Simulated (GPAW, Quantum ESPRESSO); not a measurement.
# KTaO3 (Pm-3m): the O K absorption edge

Aim: the O K edge of KTaO3 (Pm-3m) by two routes, a Lanczos recursion (XSpectra) and a sum over empty bands (GPAW), to see which features are robust.

Calculated with Quantum ESPRESSO 7.5; core-hole supercells, plane-wave PAW LDA, without spin-orbit coupling (first program; GPAW 26.7.0 follows as the second).

An experiment to compare with: “Oxygen vacancy induced electronic structure modification of KTaO$_3$” (2020, arxiv:2005.13281). Oxygen vacancies were introduced into KTaO3 single crystals by annealing in a reducing atmosphere, and the resulting metallic state was studied by transport, photoluminescence and O K-edge X-ray absorption. The spectra were compared with first-principles calculations of isolated and clustered vacancies to identify a mid-gap defect state. It reports O K-edge features by XAS, total fluorescence yield on pristine single crystal; the values are set beside the results at the end.

**1. Starting point**

It takes space group Pm-3m (No. 221, cubic). Conventional cell: a = 3.988 Å, b = 3.988 Å, c = 3.988 Å, α = 90.00°, β = 90.00°, γ = 90.00°. Ta has 6 O at 1.99 Å nearest. Nearest to K lie 12 O at 2.82 Å. Nearest to O lie 2 Ta at 1.99 Å and 4 K at 2.82 Å. Farther neighbours and most contacts between anions are not listed.

**2. Ground state of the crystal (Quantum ESPRESSO)**

A plain self-consistent run shows whether there is a gap, which decides the set-up of the core-hole run.

The PAW data sets are made with ld1.x, with reconstruction data.

File scf.in:

```
&control
   calculation='scf', prefix='x', pseudo_dir='../pp', outdir='tmp', tprnfor=.true.
/
&system
   ibrav=0, nat=5, ntyp=4, nbnd=24
   ecutwfc=50, ecutrho=360
   occupations='smearing', smearing='mv', degauss=0.015
/
&electrons
   conv_thr=5.0e-08, electron_maxstep=120
   mixing_beta=0.5
/
ATOMIC_SPECIES
Ta 1.0 Ta.lda-spn-kjpaw.UPF
K 1.0 K.lda-spn-kjpaw.UPF
O3 1.0 O.lda-n-kjpaw.UPF
O 1.0 O.lda-n-kjpaw.UPF
CELL_PARAMETERS angstrom
  3.98830000 0.00000000 0.00000000
  0.00000000 3.98830000 0.00000000
  0.00000000 0.00000000 3.98830000
ATOMIC_POSITIONS crystal
Ta   0.00000000 0.00000000 0.00000000
K    0.50000000 0.50000000 0.50000000
O3   0.00000000 0.00000000 0.50000000
O    0.00000000 0.50000000 0.00000000
O    0.50000000 0.00000000 0.00000000
K_POINTS automatic
7 7 7 0 0 0
```

Run with:

```console
$ OMP_NUM_THREADS=1 mpirun --oversubscribe --bind-to none -np 4 pw.x -nk 4 -in scf.in > scf.out
```

Output:

```text
     [... banner and references ...]
using ibrav=0 with symmetry is DISCOURAGED, use correct ibrav instead

     G-vector sticks info
     --------------------

     Using Slab Decomposition

     bravais-lattice index     =            0
     lattice parameter (alat)  =       7.5368  a.u.
     unit-cell volume          =     428.1146 (a.u.)^3
     number of atoms/cell      =            5
     number of atomic types    =            4
     number of electrons       =        40.00
     number of Kohn-Sham states=           24
     kinetic-energy cutoff     =      50.0000  Ry
     charge density cutoff     =     360.0000  Ry
     scf convergence threshold =      5.0E-08
     mixing beta               =       0.5000
     number of iterations used =            8  plain     mixing
     Exchange-correlation= SLA  PZ   NOGX NOGC
                           (   1   1   0   0   0   0   0)

     celldm(1)=   7.536795  celldm(2)=   0.000000  celldm(3)=   0.000000
     celldm(4)=   0.000000  celldm(5)=   0.000000  celldm(6)=   0.000000

     crystal axes: (cart. coord. in units of alat)
               a(1) = (   1.000000   0.000000   0.000000 )
               a(2) = (   0.000000   1.000000   0.000000 )
               a(3) = (   0.000000   0.000000   1.000000 )

     reciprocal axes: (cart. coord. in units 2 pi/alat)
               b(1) = (  1.000000  0.000000  0.000000 )
               b(2) = (  0.000000  1.000000  0.000000 )
               b(3) = (  0.000000  0.000000  1.000000 )

     PseudoPot. #1 for Ta:     Pseudo is Projector augmented-wave + core cor, Zval = 13.0

     ../pp/K.lda-spn-kjpaw.UPF
     Pseudo is Projector augmented-wave + core cor, Zval =  9.0
     Shape of augmentation charge: PSQ
     Using radial grid of 1165 points,  6 beta functions with:
                l(1) =   0
                l(2) =   0
                l(3) =   1
                l(4) =   1
                l(5) =   2
[...]
Q(r) pseudized with 0 coefficients

     ../pp/O.lda-n-kjpaw.UPF
     Pseudo is Projector augmented-wave + core cor, Zval =  6.0
     Shape of augmentation charge: PSQ
     Using radial grid of 1095 points,  4 beta functions with:
[...]
Q(r) pseudized with 0 coefficients

     ../pp/O.lda-n-kjpaw.UPF
     Pseudo is Projector augmented-wave + core cor, Zval =  6.0
     Shape of augmentation charge: PSQ
     Using radial grid of 1095 points,  4 beta functions with:
[...]
l(2) =   0
                l(3) =   1
                l(4) =   1
     Q(r) pseudized with 0 coefficients

     atomic species   valence    mass     pseudopotential
     Ta               13.00     1.00000     Ta( 1.00)
     K                 9.00     1.00000     K ( 1.00)
     O3                6.00     1.00000     O ( 1.00)
     O                 6.00     1.00000     O ( 1.00)

     16 Sym. Ops., with inversion, found

   Cartesian axes

     site n.     atom                  positions (alat units)
         1        Ta     tau(   1) = (   0.0000000   0.0000000   0.0000000  )
         2        K      tau(   2) = (   0.5000000   0.5000000   0.5000000  )
         3        O3     tau(   3) = (   0.0000000   0.0000000   0.5000000  )
         4        O      tau(   4) = (   0.0000000   0.5000000   0.0000000  )
         5        O      tau(   5) = (   0.5000000   0.0000000   0.0000000  )

     number of k points=    40  Marzari-Vanderbilt smearing, width (Ry)=  0.0150
                       cart. coord. in units 2pi/alat
        k(    1) = (   0.0000000   0.0000000   0.0000000), wk =   0.0058309
        k(    2) = (   0.0000000   0.0000000   0.1428571), wk =   0.0116618
        k(    3) = (   0.0000000   0.0000000   0.2857143), wk =   0.0116618
        k(    4) = (   0.0000000   0.0000000   0.4285714), wk =   0.0116618
        k(    5) = (   0.0000000   0.1428571   0.1428571), wk =   0.0466472
[...]
total energy              =    -940.62985290 Ry
     estimated scf accuracy    <       1.82364838 Ry

     iteration #  2     ecut=    50.00 Ry     beta= 0.50
     Davidson diagonalization with overlap
     ethr =  4.56E-03,  avg # of iterations =  4.1

     total energy              =    -941.17251865 Ry
     estimated scf accuracy    <       1.30548174 Ry

     iteration #  3     ecut=    50.00 Ry     beta= 0.50
     Davidson diagonalization with overlap
     ethr =  3.26E-03,  avg # of iterations =  1.5

     total energy              =    -941.41918487 Ry
     estimated scf accuracy    <       0.02790928 Ry

     iteration #  4     ecut=    50.00 Ry     beta= 0.50
     Davidson diagonalization with overlap
     ethr =  6.98E-05,  avg # of iterations =  8.2

     total energy              =    -941.44426942 Ry
     estimated scf accuracy    <       0.01381923 Ry

     iteration #  5     ecut=    50.00 Ry     beta= 0.50
     Davidson diagonalization with overlap
     c_bands:  1 eigenvalues not converged
     ethr =  3.45E-05,  avg # of iterations =  7.0

     total energy              =    -941.44799006 Ry
     estimated scf accuracy    <       0.00826250 Ry

[...]
c_bands:  1 eigenvalues not converged
[...]
total energy              =    -941.44850412 Ry
[...]
iteration # 10     ecut=    50.00 Ry     beta= 0.50
     Davidson diagonalization with overlap
     ethr =  2.12E-08,  avg # of iterations =  4.8

     total energy              =    -941.44850735 Ry
     estimated scf accuracy    <       0.00000164 Ry

     iteration # 11     ecut=    50.00 Ry     beta= 0.50
     Davidson diagonalization with overlap
     ethr =  4.10E-09,  avg # of iterations =  2.2

     total energy              =    -941.44850748 Ry
     estimated scf accuracy    <       0.00000027 Ry

     iteration # 12     ecut=    50.00 Ry     beta= 0.50
     Davidson diagonalization with overlap
     ethr =  6.77E-10,  avg # of iterations =  5.2

     End of self-consistent calculation

          k = 0.0000 0.0000 0.0000 (  2517 PWs)   bands (ev):

   -59.1131 -25.5993 -25.5993 -25.5993 -18.4885  -8.8499  -8.1096  -8.1094
    -2.2512  -2.2512  -2.2512   5.9749   5.9750   5.9750   7.3162   7.3162
     7.3164   7.7349   7.7349   7.7349  10.4819  10.4819  10.4819  14.7818

          k = 0.0000 0.0000 0.1429 (  2553 PWs)   bands (ev):

   -59.1131 -25.6162 -25.5986 -25.5986 -18.4827  -8.7943  -8.1046  -8.0004
    -2.2434  -2.2434  -2.2210   5.4775   5.9494   5.9494   7.0051   7.0051
[...]
k = 0.0000 0.0000 0.2857 (  2553 PWs)   bands (ev):

[...]
k = 0.0000 0.0000 0.4286 (  2557 PWs)   bands (ev):

[...]
k = 0.0000 0.1429 0.1429 (  2556 PWs)   bands (ev):

[...]
k = 0.4286 0.4286 0.1429 (  2542 PWs)   bands (ev):

[...]
k = 0.2857 0.4286 0.2857 (  2552 PWs)   bands (ev):

[...]
k = 0.4286 0.4286 0.2857 (  2551 PWs)   bands (ev):

   -59.1118 -25.6764 -25.6763 -25.6458 -18.4331  -7.7034  -7.2831  -7.2605
    -2.4327  -2.4150  -2.3295   3.0511   3.1646   4.2402   4.2870   4.7829
     4.7954   7.9402   7.9647   8.3190  13.9896  14.0183  14.5753  17.4892

     the Fermi energy is     9.3642 ev

!    total energy              =    -941.44850760 Ry
     total all-electron energy =    -32842.142444 Ry
     estimated scf accuracy    <       0.00000003 Ry
     smearing contrib. (-TS)   =       0.00000000 Ry
     internal energy E=F+TS    =    -941.44850760 Ry

     The total energy is F=E-TS. E is the sum of the following terms:
     one-electron contribution =     -66.47137184 Ry
     hartree contribution      =      56.55429390 Ry
     xc contribution           =     -73.76257978 Ry
     ewald contribution        =    -207.36447283 Ry
     one-center paw contrib.   =    -650.40437704 Ry

     convergence has been achieved in  12 iterations

     Forces acting on atoms (cartesian axes, Ry/au):

     atom    1 type  1   force =     0.00000000    0.00000000    0.00000000
     atom    2 type  2   force =     0.00000000    0.00000000    0.00000000
     atom    3 type  3   force =     0.00000000    0.00000000    0.00000000
     atom    4 type  4   force =     0.00000000    0.00000000    0.00000000
     atom    5 type  4   force =     0.00000000    0.00000000    0.00000000

     Total force =     0.000000     Total SCF correction =     0.000000

     XML data file, charge density, pseudopotentials, collected wavefunctions

=------------------------------------------------------------------------------=
   JOB DONE.
=------------------------------------------------------------------------------=
```

The job ended after 13 s (4 MPI ranks of Intel Xeon Platinum 8488C (Sapphire Rapids), shared host; peak memory 0.13 GiB; 52 s of CPU time).

Absorbing atoms carry a label of their own (element plus a letter or digit), as the spectrum program needs them as separate species.

The mesh shows a gap of 2.13 eV, so the hole is first treated in a charged cell, without the excited electron.

**3. Spectrum without a core hole, O atom 3 (Quantum ESPRESSO)**

Without a hole the spectrum is the empty density of states of the right symmetry on the absorber, weighted by matrix elements. It needs only the small cell and serves as the baseline.

The absorber has 2 Ta at 1.99 Å (linear, site symmetry 4/mmm).

File xspectra.in:

```
&input_xspectra
   calculation='xanes_dipole', edge='K'
   prefix='x', outdir='tmp', xiabs=3, xe0=9.4167
   xonly_plot=.false., x_save_file='xanes.sav'
   xniter=3000, xcheck_conv=20, xerror=0.005
   xcoordcrys=.false., xepsilon(1)=1, xepsilon(2)=0, xepsilon(3)=0
/
&plot
   xnepoint=413, xemin=-10, xemax=45, terminator=.true., cut_occ_states=.true.
   xgamma=0.4
/
&pseudos
   filecore='../O.wfc'
/
&cut_occ
   cut_desmooth=0.1, cut_stepl=0.05, cut_stepu=0.05, cut_ierror=1e-5
/
6 6 6 0 0 0
```

Run with:

```console
$ OMP_NUM_THREADS=1 mpirun --oversubscribe --bind-to none -np 4 xspectra.x -nk 4 -in xspectra.in > xspectra.out
```

Output:

```text
     [... banner and references ...]
Reading input_file

     calculation: xanes_dipole

     xepsilon  [cartesian coordinates]:   1.000000   0.000000   0.000000

     xonly_plot: FALSE
        => complete calculation: Lanczos + spectrum plot

     filecore (core-wavefunction file): ../O.wfc

     main plot parameters:
        cut_occ_states: TRUE
        gamma_mode:  constant
        -> using xgamma [eV]:  0.40
        xemin [eV]: -10.00
        xemax [eV]:  45.00
        xnepoint:  413
        xe0 [eV]:   9.416700 (energy zero read in input file)

[...]
Results of STEP 1 successfully written in x_save_file
     x_save_file name:
     ->  xanes.sav
     x_save_file version:  2

     ... End STEP 1 ...

     ... Begin STEP 2 ...

     The spectrum is calculated using the following parameters:
        xe0 [eV]:    9.4167
        the occupied states are elimintate from the spectrum
        xemin [eV]: -10.00
        xemax [eV]:  45.00
        xnepoint:  413
        constant broadening parameter [eV]:    0.400
        Core level energy [eV]:  -543.1
         (from electron binding energy of neutral atoms in X-ray data booklet)

     Cross-section successfully written in xanes.dat

     ... End STEP 2 ...

                                END JOB XSpectra
```

Run time: 39 s. Hardware: 4 MPI ranks; peak memory 0.11 GiB; 2.5 min of CPU time.

The O K spectrum, O atom 3, no core hole (energy from the lowest empty level; intensity scaled to a mean of 1 over the first 20 eV; the points at xe0, where the cut of filled states can leave a spike, are interpolated):

```tsv
E (eV)	intensity
-2.0	0.04
-1.5	0.05
-1.0	0.07
-0.5	0.09
0.0	0.14
0.5	0.28
1.0	0.51
1.5	0.63
2.0	0.93
2.5	1.57
3.0	1.55
3.5	1.21
4.0	0.82
4.5	0.48
5.0	0.36
5.5	0.44
6.0	0.67
6.5	1.03
7.0	1.29
7.5	1.56
8.0	1.71
8.5	1.75
9.0	2.26
9.5	2.02
10.0	1.49
10.5	1.26
11.0	1.00
11.5	1.28
12.0	1.13
12.5	1.22
13.0	1.72
13.5	1.63
14.0	1.50
14.5	1.07
15.0	0.78
15.5	0.57
16.0	0.41
16.5	0.41
17.0	0.38
17.5	0.39
18.0	0.41
18.5	0.53
19.0	0.65
19.5	0.70
20.0	0.84
20.5	1.11
21.0	1.13
21.5	1.00
22.0	0.89
22.5	0.75
23.0	0.55
23.5	0.42
24.0	0.33
24.5	0.26
25.0	0.21
25.5	0.22
26.0	0.28
26.5	0.26
27.0	0.33
27.5	0.50
28.0	0.59
28.5	0.62
29.0	0.60
29.5	0.59
30.0	0.63
30.5	0.58
31.0	0.57
31.5	0.71
32.0	0.83
```

Main maxima below 24 eV (height): 2.6 eV (1.59), 9.2 eV (2.37), 11.6 eV (1.32), 13.1 eV (1.79) and 20.7 eV (1.20). A K edge sees empty p states; the first features are O p mixed into the empty d states of the Ta neighbours, and the broad ones above probably into the cations' higher empty bands.

**4. Another broadening**

The final state's lifetime shortens with energy, so measured features broaden above the edge; the saved Lanczos coefficients are redrawn with a width that grows.

File xspectra_plot.in:

```
&input_xspectra
   calculation='xanes_dipole', edge='K'
   prefix='x', outdir='tmp', xiabs=3, xe0=9.4167
   xonly_plot=.true., x_save_file='xanes.sav'
   xniter=3000, xcheck_conv=20, xerror=0.005
   xcoordcrys=.false., xepsilon(1)=1, xepsilon(2)=0, xepsilon(3)=0
/
&plot
   xnepoint=413, xemin=-10, xemax=45, terminator=.true., cut_occ_states=.true.
   gamma_mode='variable', gamma_energy(1)=4, gamma_energy(2)=25, gamma_value(1)=0.3, gamma_value(2)=2.5
/
&pseudos
   filecore='../O.wfc'
/
&cut_occ
   cut_desmooth=0.1, cut_stepl=0.05, cut_stepu=0.05, cut_ierror=1e-5
/
6 6 6 0 0 0
```

Run with:

```console
$ OMP_NUM_THREADS=1 xspectra.x -in xspectra_plot.in > xspectra_plot.out
```

Output:

```text
     [... banner and references ...]
Reading input_file
     -------------------------------------------------------------------------

     calculation: xanes_dipole

     xonly_plot: TRUE
        => only the spectrum plot

     main plot parameters:
        cut_occ_states: TRUE
        gamma_mode:  variable
        -> first, constant up to point ( 4.00, 0.30) [eV]
        -> then, linear up to point (25.00, 2.50) [eV]
        -> finally, constant up to xemax
        xemin [eV]: -10.00
        xemax [eV]:  45.00
        xnepoint:  413
[...]
xemin [eV]: -10.00
        xemax [eV]:  45.00
        xnepoint:  413
        energy-dependent broadening parameter:
         -> first, constant up to point ( 4.00, 0.30) [eV]
         -> then, linear up to point (25.00, 2.50) [eV]
         -> finally, constant up to xemax
        Core level energy [eV]:  -543.1
         (from electron binding energy of neutral atoms in X-ray data booklet)

     Cross-section successfully written in xanes.dat

     -------------------------------------------------------------------------
                                END JOB XSpectra
     -------------------------------------------------------------------------
[key lines of the parts left out:]
Fermi level [eV]:   8.3516
```

Run time: 4.9 s. Hardware: 1 MPI rank; peak memory 0.04 GiB.

With a Lorentzian half width 0.3 eV up to 4 eV, rising linearly to 2.5 eV at 25 eV (counted from xe0, 1.1 eV below the zero used here), the maxima are 1.5 eV (0.63), 2.6 eV (1.80), 3.1 eV (1.70), 9.1 eV (1.75), 13.0 eV (1.27) and 20.6 eV (0.75).

**5. Reference energy of the supercell (Quantum ESPRESSO)**

The photon energy needs a difference of total energies, so the cell and mesh of the coming hole run are first run without a hole.

File scf.in:

```
&control
   calculation='scf', prefix='x', pseudo_dir='../pp', outdir='tmp', tprnfor=.true.
/
&system
   ibrav=0, nat=10, ntyp=3, nbnd=44
   ecutwfc=50, ecutrho=360
   occupations='fixed'
/
&electrons
   conv_thr=1.0e-07, electron_maxstep=120
   mixing_beta=0.5
/
ATOMIC_SPECIES
Ta 1.0 Ta.lda-spn-kjpaw.UPF
K 1.0 K.lda-spn-kjpaw.UPF
O 1.0 O.lda-n-kjpaw.UPF
CELL_PARAMETERS angstrom
  3.98830000 0.00000000 3.98830000
  0.00000000 3.98830000 3.98830000
  -3.98830000 0.00000000 3.98830000
ATOMIC_POSITIONS crystal
Ta   0.00000000 0.00000000 0.00000000
Ta   0.50000000 0.00000000 0.50000000
K    0.25000000 0.50000000 0.75000000
K    0.75000000 0.50000000 0.25000000
O    0.25000000 0.00000000 0.25000000
O    0.75000000 0.00000000 0.75000000
O    0.75000000 0.50000000 0.75000000
O    0.25000000 0.50000000 0.25000000
O    0.25000000 0.00000000 0.75000000
O    0.75000000 0.00000000 0.25000000
K_POINTS automatic
5 5 5 0 0 0
```

Run with:

```console
$ OMP_NUM_THREADS=1 mpirun --oversubscribe --bind-to none -np 4 pw.x -nk 4 -in scf.in > scf.out
```

Output:

```text
     [... banner and references ...]
[banner, memory and clock lines left out]
Found identity + ( -0.5000  0.0000 -0.5000) symmetry
     This is a supercell, fractional translations are disabled
     using ibrav=0 with symmetry is DISCOURAGED, use correct ibrav instead

     G-vector sticks info

     bravais-lattice index     =            0
     lattice parameter (alat)  =      10.6586  a.u.
     unit-cell volume          =     856.2292 (a.u.)^3
     number of atoms/cell      =           10
[...]
atom    2 type  1   force =     0.00000000    0.00000000    0.00000000
     atom    3 type  2   force =     0.00000000   -0.00000000   -0.00000000
[...]
atom    9 type  3   force =     0.00000037    0.00000000   -0.00000000
     atom   10 type  3   force =    -0.00000037   -0.00000000    0.00000000

     Total force =     0.000001     Total SCF correction =     0.000009
     SCF correction compared to forces is large: reduce conv_thr to get better values

     XML data file, charge density, pseudopotentials, collected wavefunctions
[key lines of the parts left out:]
!    total energy              =   -1882.89696178 Ry
convergence has been achieved in  14 iterations
```

Run time: 27 s. Hardware: 4 MPI ranks; peak memory 0.22 GiB; 1.8 min of CPU time.

Reference energy: -893680.223 eV with the cores included.

(Continued in part 2 of 5.)

[Banner, clock and machine lines of the logs are left out without a mark of their own.]

[Logs are printed without paths, hosts, clocks, repeated set-up lines and the standing remarks that a program may print on its own settings, such as how far it seeks lower states.]

[Hosts, paths, dates, database ids (printed as entryN), source tags and the programs' standing remarks are cut or masked in the printed files.]

[Lists of maxima count a maximum above −3 eV only where it reaches 4 % of the highest in the window and stands out from its surroundings by 2 % of it (1.5 % where it reaches 55 %); shoulders and weaker maxima are passed over, and of the rest the first, up to two pre-edge ones and the few strongest are named.]
